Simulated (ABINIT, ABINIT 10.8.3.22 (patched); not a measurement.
## K2LiAlH6 (Fm-3m): RPA correlation energy against the basis

Wanted: RPA correlation energy of K2LiAlH6 (Fm-3m), with cost.

Calculated with ABINIT 10.8.3.22 (patched build); LDA and many-body steps on it, plane waves.

Most raw output is cut from this account.

## 1. Starting point

The structure is cubic, space group Fm-3m (No. 225). The conventional cell has a = 7.761 Å, b = 7.761 Å, c = 7.761 Å, α = 90.00°, β = 90.00°, γ = 90.00°. Nearest to K lie 12 H at 2.75 Å. Nearest to Li lie 6 H at 2.11 Å. Nearest to Al lie 6 H at 1.77 Å. H has 1 Al at 1.77 Å and 1 Li at 2.11 Å and 4 H at 2.50 Å and 4 K at 2.75 Å nearest. Farther neighbours are not listed.

The cell and positions are those that the Materials Project relaxed with its own functionals (PBE, PBE+U or r2SCAN), kept fixed.

## 2. Empty states on the mesh, 2×2×2 mesh, 399 bands

This step: ABINIT 10.8.3.22 (patched build); DFT, LDA, plane waves, norm-conserving pseudopotentials.

The sums over transitions need many empty states on a uniform mesh; this step solves for them.

run.abi reads:

```
acell 3*1.0 Angstrom
rprim 
  -0.000000000000 3.880349530400 3.880349530400
  3.880349530400 0.000000000000 3.880349530400
  3.880349530400 3.880349530400 0.000000000000
ntypat 4
znucl 19 3 13 1
natom 10
typat 1 1 2 3 4 4 4 4 4 4
xred 
  0.750000000000 0.750000000000 0.750000000000
  0.250000000000 0.250000000000 0.250000000000
  0.500000000000 0.500000000000 0.500000000000
  0.000000000000 -0.000000000000 -0.000000000000
  0.772107360000 0.227892640000 0.227892640000
  0.772107360000 0.227892640000 0.772107360000
  0.227892640000 0.772107360000 0.772107360000
  0.227892640000 0.772107360000 0.227892640000
  0.227892640000 0.227892640000 0.772107360000
  0.772107360000 0.772107360000 0.227892640000
pp_dirpath "pseudos"
pseudos "K.upf, Li.upf, Al.upf, H.upf"
ecut 33
ngkpt 2 2 2
nshiftk 1
shiftk 0 0 0
kptopt 1
chksymbreak 0
iscf -2
irdden 1
istwfk *1
nband 399
nbdbuf 36
tolwfr 1e-09
nstep 60
prtvol 0
indata_prefix "in"
outdata_prefix "out"
tmpdata_prefix "tmp"
```

The run is started by

```
$ abinit run.abi > log
```

Elapsed: 11 min, on 1 MPI rank of Arm Neoverse V1, shared host; peak memory 0.24 GiB.

This step gave:

```
gap                                                           : 2.154 eV
k of the valence top                                          : 0.5, 0.5, 0
k of the conduction bottom                                    : 0, 0, 0
least direct gap                                              : 2.726 eV
k points computed                                             : 3
lowest point of the top converged band, above the valence top : 110.3419 eV
```

On this mesh the gap is 2.154 eV.

The density comes from a self-consistent run that is not shown.

## 3. RPA energy: 2×2×2 mesh, 72 bands, screening to 43.5 eV

The RPA dielectric matrix is built and inverted for each q.

This step: RPA screening on LDA, plane waves, norm-conserving pseudopotentials.

run.abi, as its differences from that of step 2:

```diff
@@ -28,10 +28,15 @@
 chksymbreak 0
-iscf -2
-irdden 1
 istwfk *1
-nband 399
-nbdbuf 36
-tolwfr 1e-09
-nstep 60
-prtvol 0
+occopt 1
+irdwfk 1
+optdriver 3
+nband 72
+ecuteps 1.6
+inclvkb 2
+awtr 1
+symchi 1
+gwcalctyp 1
+nfreqre 0
+nfreqim 8
+gwrpacorr 1
 indata_prefix "in"
```

The run is started by

```
$ abinit run.abi > log
```

Wall time 38 s (1 MPI rank); peak memory 0.33 GiB.

Numbers from this step:

```
ε∞ with local fields, on this mesh, along the program's q direction : 4.249
the same without local fields                                       : 4.822
plasma frequency                                                    : 18.81 eV
plane waves in the screening matrix                                 : 65
RPA correlation energy                                              : -13.62 eV
```

Local fields lower ε∞ by 12 %. On a Γ-centred mesh this coarse the value itself is usually too large, while a short band sum pulls it down.

## 4. RPA energy: 2×2×2 mesh, 138 bands, screening to 70.7 eV

run.abi, as its differences from that of step 3:

```diff
@@ -32,4 +32,4 @@
 optdriver 3
-nband 72
-ecuteps 1.6
+nband 138
+ecuteps 2.6
 inclvkb 2
```

The run is started by

```
$ abinit run.abi > log
```

The job ended after 94 s (1 MPI rank; peak memory 0.49 GiB).

This step gave:

```yaml
eps_infinity_with_local_fields_on_this_mesh_along_the_program_s_q_direction: 4.248
the_same_without_local_fields: 4.827
plasma_frequency: 18.81 eV
plane_waves_in_the_screening_matrix: 169
rpa_correlation_energy: -22.34 eV
```

## 5. RPA energy: 2×2×2 mesh, 241 bands, screening to 108.8 eV

run.abi, as its differences from that of step 4:

```diff
@@ -32,4 +32,4 @@
 optdriver 3
-nband 138
-ecuteps 2.6
+nband 241
+ecuteps 4
 inclvkb 2
```

The run is started by

```
$ abinit run.abi > log
```

The job ended after 3.5 min (1 MPI rank; peak memory 0.75 GiB).

This step gave:

| Property | Result |
| --- | --- |
| ε∞ with local fields, on this mesh, along the program's q direction | 4.250 |
| the same without local fields | 4.829 |
| plasma frequency | 18.81 eV |
| plane waves in the screening matrix | 307 |
| RPA correlation energy | -28.16 eV |

## 6. RPA energy: 2×2×2 mesh, 363 bands, screening to 144.2 eV

run.abi, as its differences from that of step 5:

```diff
@@ -32,4 +32,4 @@
 optdriver 3
-nband 241
-ecuteps 4
+nband 363
+ecuteps 5.3
 inclvkb 2
```

The run is started by

```
$ abinit run.abi > log
```

It took 8.1 min on 1 MPI rank; peak memory 1.4 GiB.

Numbers from this step:

- ε∞ with local fields, on this mesh, along the program's q direction: 4.250
- the same without local fields: 4.830
- plasma frequency: 18.81 eV
- plane waves in the screening matrix: 459
- RPA correlation energy: -31.85 eV

## 7. RPA energy: 2×2×2 mesh, 138 bands, screening to 136.1 eV, 14 frequencies

run.abi, as its differences from that of step 6:

```diff
@@ -32,4 +32,4 @@
 optdriver 3
-nband 363
-ecuteps 5.3
+nband 138
+ecuteps 5
 inclvkb 2
@@ -39,3 +39,3 @@
 nfreqre 0
-nfreqim 8
+nfreqim 14
 gwrpacorr 1
```

The run is started by

```
$ abinit run.abi > log
```

The job ended after 1.9 min (1 MPI rank; peak memory 0.64 GiB).

Numbers from this step:

```
ε∞ with local fields, on this mesh, along the program's q direction : 4.244
the same without local fields                                       : 4.827
plasma frequency                                                    : 18.81 eV
plane waves in the screening matrix                                 : 411
RPA correlation energy                                              : -26.33 eV
```

## 8. The rungs together

Times are wall times on 1 MPI rank of Arm Neoverse V1, shared host, good to a factor of about two.

| bands | cutoff (eV) | plane waves | frequencies | E_c (eV/atom) | time |
| --- | --- | --- | --- | --- | --- |
| 72 | 43.5 | 65 | 8 | -1.362 | 38 s |
| 138 | 70.7 | 169 | 8 | -2.234 | 94 s |
| 241 | 108.8 | 307 | 8 | -2.816 | 3.5 min |
| 363 | 144.2 | 459 | 8 | -3.185 | 8.1 min |
| 138 | 136.1 | 411 | 14 | -2.633 | 1.9 min |

## 9. Results

| Property | Result |
| --- | --- |
| 2×2×2 mesh, 72 bands, screening to 43.5 eV | -1.362 eV/atom |
| 2×2×2 mesh, 138 bands, screening to 70.7 eV | -2.234 eV/atom |
| 2×2×2 mesh, 241 bands, screening to 108.8 eV | -2.816 eV/atom |
| 2×2×2 mesh, 363 bands, screening to 144.2 eV | -3.185 eV/atom |
| limit by the two highest rungs | -3.89 eV/atom |

In words: Rows off the diagonal of bands and cutoff are checks and stay out of the ladder. The energy is still falling: −0.369 eV/atom over the last rung. A line in cutoff^(−3/2) puts the limit near -3.89 eV/atom, 22 % beyond the top rung; the pair below gives -3.46, so the estimate is rough. The value holds the valence electrons of these pseudopotentials alone, on one mesh; differences between structures converge far faster than the total.

[Paths, hosts, dates, memory and timing lines, banners, echoed tables and standing remarks are left out of the program output.]

[Logs are printed without paths, hosts, clocks, repeated set-up lines and the standing remarks that a program may print on its own settings, such as how far it seeks lower states.]

[Runs of the session that timed out or met a known fault of the program may be left out.]

[Hosts, paths, dates, database ids (printed as entryN), source tags and the programs' standing remarks are cut or masked in the printed files.]

[G0W0 gaps are taken among the corrected bands and points alone; a level outside them can change the order at an edge.]

[Where the unnamed code stands beside ABINIT at settings called matched, ABINIT's density can come from a denser mesh and the files from another edition; pairs whose starting gaps differed by over 0.03 eV were left out, so agreement reads better than it is.]
